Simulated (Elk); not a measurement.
**Magnetic state of HfCo from several starts**

Aim: find out whether HfCo carries moments, and which collinear order costs least.

Method: PBE; all-electron APW+lo, Dirac cores, scalar-relativistic bands, in Elk 11.2.3 (patched build).

### 1. The starting structure

It takes space group Pm-3m (No. 221, cubic). The conventional cell has a = 3.164 Å, b = 3.164 Å, c = 3.164 Å, α = 90.00°, β = 90.00°, γ = 90.00°. Nearest to Hf lie 8 Co at 2.74 Å. Nearest to Co lie 8 Hf at 2.74 Å. Farther neighbours are not listed.

### 2. Start 1: ferro +

The parallel start comes first: it fits the smallest cell, keeps the most symmetry and shows whether parallel moments form.

Moments are seeded by fields in the spheres (the last three columns under atoms), set against the wanted direction and reduced each loop.

The input, elk.in:

```
tasks
  0
  33
  73

xctype
  20

rgkmax
  7.0

nempty
  14

swidth
  0.005

reducebf
  0.5

epsengy
  1e-05

maxscl
  100

lmaxi
  3

lmaxapw
  6

lmaxo
  4

nrmtscf
  0.5

stype
  0

spinpol
  .true.

sppath
  './'

avec
  5.97909345832 0.00000000000 0.00000000000
  0.00000000000 5.97909345832 0.00000000000
  0.00000000000 0.00000000000 5.97909345832

atoms
  2
  'Hf.in'
  1
  0.5000000000 0.5000000000 0.5000000000   0.000000 0.000000 0.000000
  'Co.in'
  1
  0.0000000000 0.0000000000 0.0000000000   0.000000 0.000000 -0.150000

ngridk
  8 8 8

plot3d
  0 0 0
  1 0 0
  0 1 0
  0 0 1
  16 16 16
```

On the command line:

```console
$ OMP_NUM_THREADS=2 elk
```

Numbers of over 12 decimals in the logs are rounded to 6 here.

Log:

```text
Warning(gndstate): core states of species 2 leak from the muffin-tin :   0.5148610024E-03

--- INFO.OUT ---
┌─────────────────────────┐
│ Elk code version 11.2.3 │
└─────────────────────────┘

All units are atomic (Hartree, Bohr, etc.)

┌─────────────────────────────────────────────────┐
│ Ground-state run starting from atomic densities │
└─────────────────────────────────────────────────┘

Lattice vectors :
   5.979093458       0.000000000       0.000000000
   0.000000000       5.979093458       0.000000000
   0.000000000       0.000000000       5.979093458

Reciprocal lattice vectors :
   1.050859190       0.000000000       0.000000000
   0.000000000       1.050859190       0.000000000
   0.000000000       0.000000000       1.050859190

Unit cell volume      :    213.7499519
Brillouin zone volume :    1.160469096

Muffin-tin inner radius fraction :   0.1000000000E-01

Nuclei treated as point charges

Species : 1 (Hf)
 parameters loaded from : Hf.in
 name : hafnium
 nuclear charge    :   -72.00000000
 electronic charge :    72.00000000
 atomic mass :    325367.3659
 muffin-tin radius :    2.761255984
 number of radial points in muffin-tin :    349
 inner part over the whole radius :   0.9929157764E-02
 number on inner part of muffin-tin    :    246
 approximate nuclear radius :   0.1000320365E-03
 number of mesh points to nuclear radius :    121
 atomic positions (lattice), magnetic fields (Cartesian) :
  1 :   0.00000000  0.00000000  0.00000000    0.00000000  0.00000000  0.00000000

Species : 2 (Co)
 parameters loaded from : Co.in
 name : cobalt
 nuclear charge    :   -27.00000000
 electronic charge :    27.00000000
 atomic mass :    107428.6517
 muffin-tin radius :    2.366790843
 number of radial points in muffin-tin :    249
 inner part over the whole radius :   0.9674941302E-02
 number on inner part of muffin-tin    :    172
 approximate nuclear radius :   0.7243775530E-04
 number of mesh points to nuclear radius :     76
 atomic positions (lattice), magnetic fields (Cartesian) :
  1 :   0.50000000  0.50000000  0.50000000    0.00000000  0.00000000 -0.15000000

Total number of atoms per unit cell :    2
Total muffin-tin volume :    143.7230110
 ratio of muffin-tin to unit cell volume :   0.6723885069

Spin treatment :
 spin-polarised
 global magnetic field (Cartesian) :    0.000000000       0.000000000       0.000000000
 collinear magnetisation in z-direction

Number of Bravais lattice symmetries :   48
Number of crystal symmetries         :   48
Crystal has inversion symmetry
Real symmetric eigensolver will be used

k-point grid :      8     8     8
k-point offset :    0.000000000       0.000000000       0.000000000
k-point set is reduced with full crystal symmetry group
Total number of k-points :       35

Muffin-tin radius times maximum |G+k| :    7.000000000
 using average radius
Maximum |G+k| for APW functions       :    2.730084275
Maximum (1/2)|G+k|²                   :    3.726680073
Maximum |G| for potential and density :    12.00000000
Constant for pseudocharge density :    8
 order of it for each species :   13  13
 order of it for pair densities of each species (exact exchange by exxq0 0: 13) :   11   8
Radial integration step length :    1

G-vector grid sizes :     24    24    24
Number of G-vectors :     6235

Maximum angular momentum used for
 APW functions            :    6
 outer part of muffin-tin :    4
 inner part of muffin-tin :    3

Total nuclear charge    :   -99.00000000
Total core charge       :    58.00000000
Total valence charge    :    41.00000000
Total excess charge     :    0.000000000
Total electronic charge :    99.00000000

Effective Wigner radius, rₛ :   0.8017901942

Number of empty states         :     28
Total number of valence states :     98
Total number of core states    :     58

Third-order local-orbitals added for an l without core states : T
Total number of local-orbitals :     56

Exchange-correlation functional :     20     0     0
 Perdew-Burke-Ernzerhof, Phys. Rev. Lett. 77, 3865 (1996)
 gradient requirement :    1
 generalised gradient approximation (GGA)

Smearing type :    0
 Gaussian
Smearing width :   0.5000000000E-02
Effective electronic temperature (K) :    1578.875124

Mixing type :    3
 Broyden mixing, J. Phys. A: Math. Gen. 17, L317 (1984)

Kohn-Sham potential initialised from atomic data

┌──────────────────────────────┐
│ Self-consistent loop started │
└──────────────────────────────┘

┌─────────────────┐
│ Loop number : 1 │
└─────────────────┘

Energies :
 Fermi                       :     0.205093
 sum of occupied eigenvalues :     -10041.817843322
 electron kinetic            :      18302.602234209
 core electron kinetic       :      17628.986321090
 Coulomb                     :     -34424.097577119
 Coulomb potential           :     -27860.880850699
 nuclear-nuclear             :     -1663.7026323887
 electron-nuclear            :     -37702.469323363
 Hartree                     :      4942.0743786335
 Madelung                    :     -20493.657151769
 xc potential                :     -483.47557765116
 xc effective B-field        :    -0.28954009138171E-01
 external B-field            :      0.000000
 exchange                    :     -364.30524026364
 correlation                 :     -5.611173
 electron entropic           :    -0.41658650564510E-03
 total energy                :     -16491.412172612
 (external B-field energy excluded from total)

Density of states at Fermi energy :    33.32692045
 (states/Hartree/unit cell)

Estimated indirect band gap :   0.5531962609E-03
 from k-point 25 to k-point 34
Estimated direct band gap   :   0.6805294281E-02
 at k-point 25

Charges :
 core                        :    58.00000000
 valence                     :    41.00000000
 interstitial                :    2.175501942
 muffin-tins (core leakage)
  species : 1 (Hf)
   atom 1                    :    69.85568059     ( -0.6738203047E-04)
  species : 2 (Co)
   atom 1                    :    26.96881747     (  0.5137387117E-03)
 total in muffin-tins        :    96.82449806
 total calculated charge     :    98.99418160
 total charge                :    99.00000000
 error                       :   0.5818404383E-02

Moments :
 interstitial                :  -0.1028256408
 muffin-tins
  species : 1 (Hf)
   atom 1                    :  -0.1572019437
  species : 2 (Co)
   atom 1                    :    1.078150927
 total in muffin-tins        :   0.9209489829
 total moment                :   0.8181233421

┌─────────────────┐
│ Loop number : 2 │
└─────────────────┘

Energies :
 Fermi                       :     0.208997
 sum of occupied eigenvalues :     -10041.813489349
 electron kinetic            :      18302.714196258
 core electron kinetic       :      17629.012551060
 Coulomb                     :     -34423.864276541
 Coulomb potential           :     -27860.839604626
 nuclear-nuclear             :     -1663.7026323887
 electron-nuclear            :     -37702.039727456
 Hartree                     :      4941.8780833037
 Madelung                    :     -20493.444474228
 xc potential                :     -483.62292587816
 xc effective B-field        :    -0.30838210143343E-01
 external B-field            :      0.000000
 exchange                    :     -364.25611476485
 correlation                 :     -5.611206
 electron entropic           :    -0.41771749422685E-03
 total energy                :     -16491.017818347
 (external B-field energy excluded from total)

Density of states at Fermi energy :    33.41739954
 (states/Hartree/unit cell)

Estimated indirect band gap :   0.9853777750E-03
 from k-point 30 to k-point 34
Estimated direct band gap   :   0.6732485058E-02
 at k-point 34

Charges :
 core                        :    58.00000000
 valence                     :    41.00000000
 interstitial                :    2.196591716
 muffin-tins (core leakage)
  species : 1 (Hf)
   atom 1                    :    69.89372822     ( -0.6738324692E-04)
  species : 2 (Co)
   atom 1                    :    26.90968007     (  0.5162544826E-03)
 total in muffin-tins        :    96.80340828
 total calculated charge     :    98.99419488
 total charge                :    99.00000000
 error                       :   0.5805123015E-02

Moments :
 interstitial                :  -0.1073755813
 muffin-tins
  species : 1 (Hf)
   atom 1                    :  -0.1682426732
  species : 2 (Co)
   atom 1                    :    1.110865046
 total in muffin-tins        :   0.9426223726
 total moment                :   0.8352467913

RMS change in Kohn-Sham potential (target) :    4.520004062     (  0.1000000000E-05)
Absolute change in total energy (target)   :   0.3943542658     (  0.1000000000E-04)

[... loops 3 to 21 left out ...]

┌──────────────────┐
│ Loop number : 22 │
└──────────────────┘

Energies :
 Fermi                       :     0.339071
 sum of occupied eigenvalues :     -10034.921823255
 electron kinetic            :      18303.203939601
 core electron kinetic       :      17629.005062580
 Coulomb                     :     -34424.903293311
 Coulomb potential           :     -27855.159322743
 nuclear-nuclear             :     -1663.7026323887
 electron-nuclear            :     -37709.883786740
 Hartree                     :      4948.6831258180
 Madelung                    :     -20497.323631939
 xc potential                :     -482.93997088124
 xc effective B-field        :    -0.26469181138292E-01
 external B-field            :      0.000000
 exchange                    :     -364.02133199191
 correlation                 :     -5.614500
 electron entropic           :    -0.48827279001919E-03
 total energy                :     -16491.335674404
 (external B-field energy excluded from total)

Density of states at Fermi energy :    39.06182320
 (states/Hartree/unit cell)

Estimated indirect band gap :   0.1316514298E-02
 from k-point 35 to k-point 33
Estimated direct band gap   :   0.1784838016E-02
 at k-point 35

Charges :
 core                        :    58.00000000
 valence                     :    41.00000000
 interstitial                :    2.297070236
 muffin-tins (core leakage)
  species : 1 (Hf)
   atom 1                    :    70.47119663     ( -0.6741447905E-04)
  species : 2 (Co)
   atom 1                    :    26.23173314     (  0.5148610386E-03)
 total in muffin-tins        :    96.70292976
 total calculated charge     :    98.99503763
 total charge                :    99.00000000
 error                       :   0.4962370401E-02

Moments :
 interstitial                :  -0.4712210599E-01
 muffin-tins
  species : 1 (Hf)
   atom 1                    :  -0.8869702231E-01
  species : 2 (Co)
   atom 1                    :    1.009500599
 total in muffin-tins        :   0.9208035764
 total moment                :   0.8736814704

RMS change in Kohn-Sham potential (target) :   0.2984566079E-06 (  0.1000000000E-05)
Absolute change in total energy (target)   :   0.7826329238E-05 (  0.1000000000E-04)

Convergence targets achieved

┌──────────────────┐
│ Loop number : 23 │
└──────────────────┘

Energies :
 Fermi                       :     0.339071
 sum of occupied eigenvalues :     -10034.921826317
 electron kinetic            :      18303.203945069
 core electron kinetic       :      17629.005062694
 Coulomb                     :     -34424.903298234
 Coulomb potential           :     -27855.159323558
 nuclear-nuclear             :     -1663.7026323887
 electron-nuclear            :     -37709.883795768
 Hartree                     :      4948.6831299225
 Madelung                    :     -20497.323636455
 xc potential                :     -482.93997878358
 xc effective B-field        :    -0.26469131066002E-01
 external B-field            :      0.000000
 exchange                    :     -364.02133266372
 correlation                 :     -5.614500
 electron entropic           :    -0.48827019113759E-03
 total energy                :     -16491.335674529
 (external B-field energy excluded from total)

Density of states at Fermi energy :    39.06161529
 (states/Hartree/unit cell)

Estimated indirect band gap :   0.1316522379E-02
 from k-point 35 to k-point 33
Estimated direct band gap   :   0.1784829085E-02
 at k-point 35

Charges :
 core                        :    58.00000000
 valence                     :    41.00000000
 interstitial                :    2.297070007
 muffin-tins (core leakage)
  species : 1 (Hf)
   atom 1                    :    70.47119603     ( -0.6741447748E-04)
  species : 2 (Co)
   atom 1                    :    26.23173396     (  0.5148610024E-03)
 total in muffin-tins        :    96.70292999
 total calculated charge     :    98.99503763
 total charge                :    99.00000000
 error                       :   0.4962370205E-02

Moments :
 interstitial                :  -0.4712096066E-01
 muffin-tins
  species : 1 (Hf)
   atom 1                    :  -0.8869727512E-01
  species : 2 (Co)
   atom 1                    :    1.009500713
 total in muffin-tins        :   0.9208034377
 total moment                :   0.8736824770

┌──────────────────────────────┐
│ Self-consistent loop stopped │
└──────────────────────────────┘

Warning : core states of species 2 leak from the muffin-tin :   0.5148610024E-03

Wrote STATE.OUT
```

Elapsed: 22 s, on 2 threads of Arm Neoverse V2, shared host; peak memory 0.07 GiB.

Read from the output:

```yaml
density_of_states_at_the_fermi_level: 1.435 states/eV/cell
moment_between_the_spheres: -0.04712 μB
magnetization: 0.8737 μB
final_state: ferromagnetic
largest_moment: 1.010 μB
```

After 23 cycles the largest moment stands at 1.01 μB.

(Continued in part 2 of 3.)

[Logs and program files are shortened in this print: banners, set-up blocks, solver, clock and traceback lines can be left out without a mark of their own.]

[Logs are printed without paths, hosts, clocks, repeated set-up lines and the standing remarks that a program may print on its own settings, such as how far it seeks lower states.]

[Hosts, paths, dates, database ids (printed as entryN), source tags and the programs' standing remarks are cut or masked in the printed files.]

[Where a cell is said to come from a database of computed structures, the database is the Materials Project.]
